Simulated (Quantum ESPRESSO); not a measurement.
# PtSe2: valence-band photoemission, part 2 of 16

Aim: the valence spectrum of PtSe2 from He I to hard X-rays, and which orbitals make each feature.

From the literature, measured:
- Band energy, bulk type-II Dirac point on Gamma-A at kz = 0.37 c*, against Fermi level: -1.48 eV (ARPES; single crystal cleaved in situ; 20 K). “Experimental evidence of type-II Dirac fermions in PtSe2”, 2017, arxiv:1703.04242.

Quantum ESPRESSO 7.5; DFT, PBE, plane waves, ultrasoft GBRV pseudopotentials, scalar-relativistic (the session's first sound run).

So far. Step 2 (The base run: self-consistent run): The run ends at a pressure of 6.88 GPa, with forces up to 0.56 eV/Å.

The database entry behind the starting cell has ideal inner coordinates that were not refined, so it need not match the best structure at ambient conditions.

## 3. The base run: levels for the DOS

The levels for the density of states are solved on the fixed potential, without another SCF cycle.

Input file nscf.in:

```
&control
  calculation = 'nscf'
  prefix = 'pes'
  outdir = './tmp'
  pseudo_dir = './pp'
  verbosity = 'high'
/
&system
  ibrav = 0
  nat = 3
  ntyp = 2
  ecutwfc = 40.0
  ecutrho = 200.0
  occupations = 'smearing'
  nbnd = 24
  smearing = 'fd'
  degauss = 0.00147
/
&electrons
  conv_thr = 1.8e-08
  mixing_beta = 0.5
  electron_maxstep = 120
  diago_full_acc = .true.
/
ATOMIC_SPECIES
Pt 195.0840 pt_pbe_v1.4.uspp.F.UPF
Se 78.9710 se_pbe_v1.uspp.F.UPF
CELL_PARAMETERS angstrom
 3.724000000 0.000000000 0.000000000
 -1.862000000 3.225078604 0.000000000
 0.000000000 0.000000000 5.062000000
ATOMIC_POSITIONS crystal
Pt 0.000000000 0.000000000 0.000000000
Se 0.666666667 0.333333333 0.750000000
Se 0.333333333 0.666666667 0.250000000
K_POINTS automatic
12 12 8 0 0 0
```

Started as:

```bash
$ OMP_NUM_THREADS=1 mpirun -n 4 pw.x -nk 4 -in nscf.in > nscf.out
```

Output:

```text
[banner, memory and clock lines left out]
Program PWSCF v.7.5 starts

          URL

     Atomic positions and unit cell read from directory:
     ./tmp/pes.save/

     Message from routine setup:
     using ibrav=0 with symmetry is DISCOURAGED, use correct ibrav instead

     G-vector sticks info

     bravais-lattice index     =            0
     lattice parameter (alat)  =       7.0373  a.u.
     unit-cell volume          =     410.2690 (a.u.)^3
     number of atoms/cell      =            3
     number of atomic types    =            2
     number of electrons       =        28.00
     number of Kohn-Sham states=           24
     kinetic-energy cutoff     =      40.0000  Ry
     charge density cutoff     =     200.0000  Ry
     Exchange-correlation= SLA  PW   PBE  PBE
                           (   1   4   3   4   0   0   0)

     celldm(1)=   7.037340  celldm(2)=   0.000000  celldm(3)=   0.000000
     celldm(4)=   0.000000  celldm(5)=   0.000000  celldm(6)=   0.000000

     crystal axes: (cart. coord. in units of alat)
               a(1) = (   1.000000   0.000000   0.000000 )
               a(2) = (  -0.500000   0.866025   0.000000 )
               a(3) = (   0.000000   0.000000   1.359291 )

     reciprocal axes: (cart. coord. in units 2 pi/alat)
               b(1) = (  1.000000  0.577350 -0.000000 )
               b(2) = (  0.000000  1.154701  0.000000 )
               b(3) = (  0.000000 -0.000000  0.735678 )

     PseudoPot. # 1 for Pt read from file:
     ./pp/pt_pbe_v1.4.uspp.F.UPF
     Pseudo is Ultrasoft + core correction, Zval = 16.0
     Generated by new atomic code, or converted to UPF format
     Using radial grid of  985 points,  6 beta functions with:
                l(1) =   0
                l(2) =   0
                l(3) =   1
                l(4) =   1
                l(5) =   2
                l(6) =   2
     Q(r) pseudized with  8 coefficients,  rinner =    1.300   1.300   1.300
                                                       1.300   1.300

     PseudoPot. # 2 for Se read from file:
     ./pp/se_pbe_v1.uspp.F.UPF
     Pseudo is Ultrasoft + core correction, Zval =  6.0
     Generated by new atomic code, or converted to UPF format
     Using radial grid of  877 points,  6 beta functions with:
                l(1) =   0
                l(2) =   0
                l(3) =   1
                l(4) =   1
                l(5) =   2
                l(6) =   2
     Q(r) pseudized with  8 coefficients,  rinner =    1.300   1.300   1.300
                                                       1.300   1.300

     atomic species   valence    mass     pseudopotential
     Pt               16.00   195.08400     Pt( 1.00)
     Se                6.00    78.97100     Se( 1.00)

     12 Sym. Ops., with inversion, found

                                    s                        frac. trans.

      isym =  1     identity

 cryst.   s( 1) = (     1          0          0      )
                  (     0          1          0      )
                  (     0          0          1      )

 cart.    s( 1) = (  1.0000000 -0.0000000  0.0000000 )
                  (  0.0000000  1.0000000  0.0000000 )
                  (  0.0000000  0.0000000  1.0000000 )

      isym =  2     180 deg rotation - cart. axis [1,0,0]

 cryst.   s( 2) = (     1          0          0      )
                  (    -1         -1          0      )
                  (     0          0         -1      )

 cart.    s( 2) = (  1.0000000 -0.0000000  0.0000000 )
                  (  0.0000000 -1.0000000  0.0000000 )
                  (  0.0000000  0.0000000 -1.0000000 )

      isym =  3     120 deg rotation - cryst. axis [0,0,1]

 cryst.   s( 3) = (     0          1          0      )
                  (    -1         -1          0      )
                  (     0          0          1      )

 cart.    s( 3) = ( -0.5000000 -0.8660254  0.0000000 )
                  (  0.8660254 -0.5000000  0.0000000 )
                  (  0.0000000  0.0000000  1.0000000 )

      isym =  4     120 deg rotation - cryst. axis [0,0,-1]

 cryst.   s( 4) = (    -1         -1          0      )
                  (     1          0          0      )
                  (     0          0          1      )

 cart.    s( 4) = ( -0.5000000  0.8660254  0.0000000 )
                  ( -0.8660254 -0.5000000  0.0000000 )
                  (  0.0000000  0.0000000  1.0000000 )

      isym =  5     180 deg rotation - cryst. axis [0,1,0]

 cryst.   s( 5) = (    -1         -1          0      )
[...]
cart.    s( 5) = ( -0.5000000 -0.8660254  0.0000000 )
[...]
isym =  6     180 deg rotation - cryst. axis [1,1,0]

 cryst.   s( 6) = (     0          1          0      )
[...]
cart.    s( 6) = ( -0.5000000  0.8660254  0.0000000 )
[...]
isym =  7     inversion

 cryst.   s( 7) = (    -1          0          0      )
[...]
cart.    s( 7) = ( -1.0000000  0.0000000  0.0000000 )
[...]
isym =  8     inv. 180 deg rotation - cart. axis [1,0,0]

 cryst.   s( 8) = (    -1          0          0      )
[...]
cart.    s( 8) = ( -1.0000000  0.0000000  0.0000000 )
[...]
isym =  9     inv. 120 deg rotation - cryst. axis [0,0,1]

 cryst.   s( 9) = (     0         -1          0      )
[...]
cart.    s( 9) = (  0.5000000  0.8660254  0.0000000 )
[...]
isym = 10     inv. 120 deg rotation - cryst. axis [0,0,-1]

 cryst.   s(10) = (     1          1          0      )
[...]
cart.    s(10) = (  0.5000000 -0.8660254  0.0000000 )
[...]
isym = 11     inv. 180 deg rotation - cryst. axis [0,1,0]

 cryst.   s(11) = (     1          1          0      )
                  (     0         -1          0      )
                  (     0          0          1      )

 cart.    s(11) = (  0.5000000  0.8660254  0.0000000 )
                  (  0.8660254 -0.5000000  0.0000000 )
                  (  0.0000000  0.0000000  1.0000000 )

      isym = 12     inv. 180 deg rotation - cryst. axis [1,1,0]

 cryst.   s(12) = (     0         -1          0      )
                  (    -1          0          0      )
                  (     0          0          1      )

 cart.    s(12) = (  0.5000000 -0.8660254  0.0000000 )
                  ( -0.8660254 -0.5000000  0.0000000 )
                  (  0.0000000  0.0000000  1.0000000 )

   Cartesian axes

     site n.     atom                  positions (alat units)
         1        Pt     tau(   1) = (   0.0000000   0.0000000   0.0000000  )
[...]
occupation numbers
[...]
k = 0.0000 0.0000-0.3678 (  1736 PWs)   bands (ev):

[...]
occupation numbers
[...]
k = 0.0000 0.0962 0.0000 (  1731 PWs)   bands (ev):

[...]
occupation numbers
[...]
k = 0.0000 0.0962 0.0920 (  1736 PWs)   bands (ev):

[...]
occupation numbers
[...]
k = 0.0000 0.0962 0.1839 (  1740 PWs)   bands (ev):

[...]
occupation numbers
[...]
k = 0.0000 0.0962 0.2759 (  1748 PWs)   bands (ev):

[...]
occupation numbers
[...]
k = 0.0000 0.0962-0.3678 (  1740 PWs)   bands (ev):

[...]
occupation numbers
[...]
k = 0.0000 0.1925 0.0000 (  1748 PWs)   bands (ev):

[...]
occupation numbers
[...]
k = 0.0000 0.1925 0.0920 (  1746 PWs)   bands (ev):

[...]
occupation numbers
[...]
k = 0.0000 0.1925 0.1839 (  1741 PWs)   bands (ev):

[...]
occupation numbers
[...]
k = 0.0000 0.1925 0.2759 (  1748 PWs)   bands (ev):

[...]
occupation numbers
[...]
k = 0.0000 0.1925-0.3678 (  1750 PWs)   bands (ev):

[...]
occupation numbers
[...]
k = 0.0000 0.2887 0.0000 (  1746 PWs)   bands (ev):

[...]
occupation numbers
[...]
k = 0.0000 0.2887 0.0920 (  1744 PWs)   bands (ev):

[...]
k = 0.0000 0.2887 0.1839 (  1750 PWs)   bands (ev):

[...]
k = 0.0000 0.2887 0.2759 (  1753 PWs)   bands (ev):

[...]
k = 0.0000 0.2887-0.3678 (  1746 PWs)   bands (ev):

[...]
k = 0.0000 0.3849-0.3678 (  1756 PWs)   bands (ev):

[...]
k = 0.0000 0.4811-0.3678 (  1752 PWs)   bands (ev):

[...]
k = 0.0000-0.5774 0.0000 (  1756 PWs)   bands (ev):

[...]
k = 0.0000-0.5774 0.0920 (  1762 PWs)   bands (ev):

[...]
k = 0.0000-0.5774 0.1839 (  1758 PWs)   bands (ev):

[...]
k = 0.0000-0.5774 0.2759 (  1752 PWs)   bands (ev):

[...]
k = 0.0000-0.5774-0.3678 (  1752 PWs)   bands (ev):

[...]
k = 0.0833 0.1443-0.3678 (  1748 PWs)   bands (ev):

[...]
k = 0.0833 0.2406-0.3678 (  1756 PWs)   bands (ev):

[...]
k = 0.0833 0.3368-0.3678 (  1752 PWs)   bands (ev):

[...]
k = 0.0833 0.4330-0.3678 (  1752 PWs)   bands (ev):

[...]
k = 0.0833 0.5292-0.3678 (  1756 PWs)   bands (ev):

[...]
k = 0.1667 0.2887-0.3678 (  1752 PWs)   bands (ev):

[...]
k = 0.1667 0.3849-0.3678 (  1760 PWs)   bands (ev):

[...]
k = 0.1667 0.4811-0.3678 (  1748 PWs)   bands (ev):

[...]
k = 0.1667 0.5774-0.3678 (  1748 PWs)   bands (ev):

[...]
k = 0.2500 0.4330-0.3678 (  1750 PWs)   bands (ev):

[...]
k = 0.2500 0.5292 0.0000 (  1772 PWs)   bands (ev):

[...]
k = 0.2500 0.5292 0.0920 (  1770 PWs)   bands (ev):

[...]
k = 0.2500 0.5292 0.1839 (  1764 PWs)   bands (ev):

[...]
k = 0.2500 0.5292 0.2759 (  1747 PWs)   bands (ev):

[...]
k = 0.3333 0.5774 0.0000 (  1773 PWs)   bands (ev):

[...]
k = 0.3333 0.5774 0.0920 (  1770 PWs)   bands (ev):

[...]
k = 0.3333 0.5774 0.1839 (  1761 PWs)   bands (ev):

[...]
k = 0.3333 0.5774 0.2759 (  1743 PWs)   bands (ev):

[...]
k = 0.0000 0.2887-0.1839 (  1750 PWs)   bands (ev):

[...]
k = 0.0000 0.2887-0.2759 (  1753 PWs)   bands (ev):

[...]
k = 0.0000 0.3849-0.0920 (  1756 PWs)   bands (ev):

[...]
k = 0.0000 0.3849-0.1839 (  1743 PWs)   bands (ev):

[...]
k = 0.0000 0.3849-0.2759 (  1755 PWs)   bands (ev):

[...]
k = 0.0000 0.4811-0.0920 (  1754 PWs)   bands (ev):

[...]
k = 0.0000 0.4811-0.1839 (  1752 PWs)   bands (ev):

[...]
k = 0.0000 0.4811-0.2759 (  1744 PWs)   bands (ev):

[...]
k =-0.0833 0.2406-0.0920 (  1745 PWs)   bands (ev):

[...]
k =-0.0833 0.2406-0.1839 (  1745 PWs)   bands (ev):

[...]
k =-0.0833 0.2406-0.2759 (  1746 PWs)   bands (ev):

[...]
k =-0.0833 0.3368-0.0920 (  1753 PWs)   bands (ev):

[...]
k =-0.0833 0.3368-0.1839 (  1752 PWs)   bands (ev):

[...]
k =-0.0833 0.3368-0.2759 (  1749 PWs)   bands (ev):

[...]
k =-0.0833 0.4330-0.0920 (  1754 PWs)   bands (ev):

[...]
k =-0.0833 0.4330-0.1839 (  1754 PWs)   bands (ev):

[...]
k =-0.0833 0.4330-0.2759 (  1753 PWs)   bands (ev):

[...]
k =-0.0833 0.5292-0.0920 (  1760 PWs)   bands (ev):

[...]
k =-0.0833 0.5292-0.1839 (  1759 PWs)   bands (ev):

[...]
k =-0.0833 0.5292-0.2759 (  1751 PWs)   bands (ev):

[...]
k =-0.1667 0.3849-0.0920 (  1754 PWs)   bands (ev):

[...]
k =-0.1667 0.3849-0.1839 (  1755 PWs)   bands (ev):

[...]
occupation numbers
[...]
k =-0.1667 0.3849-0.2759 (  1759 PWs)   bands (ev):

[...]
occupation numbers
[...]
k =-0.1667 0.4811-0.0920 (  1757 PWs)   bands (ev):

[...]
occupation numbers
[...]
k =-0.1667 0.4811-0.1839 (  1759 PWs)   bands (ev):

[...]
occupation numbers
[...]
k =-0.1667 0.4811-0.2759 (  1757 PWs)   bands (ev):

[...]
occupation numbers
[...]
k =-0.2500 0.5292-0.0920 (  1770 PWs)   bands (ev):

[...]
occupation numbers
[...]
k =-0.2500 0.5292-0.1839 (  1764 PWs)   bands (ev):

[...]
occupation numbers
[...]
1.0000   1.0000   1.0000   1.0000   1.0000   1.0000   0.0000   0.0000
     0.0000   0.0000   0.0000   0.0000   0.0000   0.0000   0.0000   0.0000

          k =-0.2500 0.5292-0.2759 (  1747 PWs)   bands (ev):

   -42.6627 -42.6592 -42.5625  -2.5174  -2.4519   4.3087   4.8321   5.4052
     6.3584   6.6566   7.5531   7.6239   8.7257   8.9262  12.5051  13.2085
    17.0608  18.0664  19.1038  19.3844  20.6852  21.2837  22.2272  23.5075

     occupation numbers
     1.0000   1.0000   1.0000   1.0000   1.0000   1.0000   1.0000   1.0000
     1.0000   1.0000   1.0000   1.0000   1.0000   1.0000   0.0000   0.0000
     0.0000   0.0000   0.0000   0.0000   0.0000   0.0000   0.0000   0.0000

     the Fermi energy is    11.2657 ev
     (compare with:    11.2990 eV, computed in scf)

     XML data file, pseudopotentials, collected wavefunctions

                                        0.00s GPU  (    1986 calls)
```

Elapsed: 32 s, on 4 MPI ranks of Arm Neoverse V2, shared host.

Numbers from this step:

```yaml
fermi_energy: 11.27 eV
```

[end of part 2 of 16]

[Logs are printed without paths, hosts, clocks, repeated set-up lines and the standing remarks that a program may print on its own settings, such as how far it seeks lower states.]

[Hosts, paths, dates, database ids (printed as entryN), source tags and the programs' standing remarks are cut or masked in the printed files.]

[Maps of the electrostatic potential energy from the unnamed code leave out the sawtooth potential of an applied field or a dipole correction, so their vacuum need not be flat; work functions include it.]

[Peak lists hold at most the 14 tallest peaks of each spectrum; further lines can be left out.]
